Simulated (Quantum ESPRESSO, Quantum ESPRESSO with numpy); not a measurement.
# K2Se: |S| of electrons against n = N_ionised, fitted and tested on a withheld row

System: K2Se, 2 K and 1 Se in the cell, space group Fm-3m. Cell as run: a = 5.237, b = 5.237, c = 5.237 Å, angles 60.0, 60.0, 60.0°, 3 atoms. From the study “What limits the mobility in K2Se”.

Method: DFT LDA, scalar-relativistic, plane waves, GBRV ultrasoft pseudopotentials (Quantum ESPRESSO 7.5). Settings shared by all rows: cutoff 40 Ry, fixed occupations. The continuum model cannot tell whether a carrier traps itself on a few atoms, as holes do in many halides and oxides. Two models stand side by side: the polaron model dresses the carrier and counts polar modes alone, while the relaxation-time model keeps the bare mass and adds acoustic and impurity scattering, so their mobilities need not agree. Hellwarth's formula also reads low where kT is well under the phonon energy, by about 3kT/2ħω. These are closed-form models on parabolic, isotropic bands, good for trends.

Parabolic valleys; elastic rates added, polar scattering with in-scattering (Rode's ladder).

The table, with one value held back:

```
n = N_ionised (cm⁻³)  |S| of electrons (μV/K)
            1.000e15                      935
            1.000e16                      739
            1.000e17                        ?
            1.000e18                      363
            1.000e19                      180
            1.000e20                       55
```

Choose a law, fit it, and give the withheld |S| of electrons (n = N_ionised = 1.000e17 cm⁻³).

**Law.** For a non-degenerate semiconductor the Seebeck coefficient moves by (k/e) ln 10 = 198 μV/K for each decade of carriers, a straight line in log10 n. Only rows with |S| over 200 μV/K (a picked bound, near the onset of degeneracy) and past any maximum of |S| are used. In symbols, S = c0 + c1 log10 n, with |S| of electrons in μV/K.

**Fit.** Least squares on 3 rows: the means are 16.3333 for log10 n and 679 for the value; the sums about the means are Sxx = 4.66667 and Sxy = -888. So c1 = Sxy/Sxx = -190.29 and c0 = 679 − c1 × 16.3333 = 3787.

```
n = N_ionised (cm⁻³)  log10 n  computed    fit  computed − fit
            1.000e15       15       935  932.7             2.3
            1.000e16       16       739  742.4            -3.4
            1.000e18       18       363  361.8             1.2
```

The slope is -190 μV/K a decade, 96 % of the non-degenerate 198.

**Prediction.** At n = N_ionised = 1.000e17 cm⁻³, log10 n = 17, so the law predicts 552.1 μV/K. The computed value is 548 μV/K, 4.1 below the prediction (0.7 % of it). The row lies between fitted rows, so this is an interpolation.

Wall times in the study that this comes from, which may hold more runs than are used here (LDA, K2Se, 3 atoms, cutoff 40 Ry), on shared hosts:

| program | run | k-mesh | dense mesh | hardware | runs | wall time |
| --- | --- | --- | --- | --- | --- | --- |
| Quantum ESPRESSO's pw.x | SCF | 4×4×4 | – | 4 MPI ranks of Arm Neoverse V2 | 5 | 4.8 to 13 s each |
| Quantum ESPRESSO's pw.x | cell relaxation | 6×6×6 | – | 4 MPI ranks of Arm Neoverse V2 | 1 | 82 s |
| Quantum ESPRESSO's pw.x | SCF | 6×6×6 | – | 4 MPI ranks of Arm Neoverse V2 | 1 | 13 s |
| Quantum ESPRESSO's pw.x | states at fixed density | 14×14×14 | 14×14×14 | 4 MPI ranks of Arm Neoverse V2 | 1 | 59 s |
| Quantum ESPRESSO's pw.x | bands at fixed density | – | – | 4 MPI ranks of Arm Neoverse V2 | 8 | 3 to 55 s each |
| Quantum ESPRESSO's pw.x | relaxation of atoms | 4×4×4 | – | 4 MPI ranks of Arm Neoverse V2 | 2 | 39 to 45 s each |
| Quantum ESPRESSO's ph.x | phonons by linear response | 6×6×6 | – | 4 MPI ranks of Arm Neoverse V2 | 1 | 3 min |
| Quantum ESPRESSO's dynmat.x | zone-centre modes, IR and Raman | 6×6×6 | – | 1 thread of Arm Neoverse V2 | 2 | 0.47 s each |

Each time is that of one step. Some steps read the files of earlier runs, which need not all be listed here.

[Launcher and loader lines and one remark on files are left out of these logs.]

[Logs are printed without paths, hosts, clocks, repeated set-up lines and the standing remarks that a program may print on its own settings, such as how far it seeks lower states.]

[Hosts, paths, dates, database ids (printed as entryN), source tags and the programs' standing remarks are cut or masked in the printed files.]
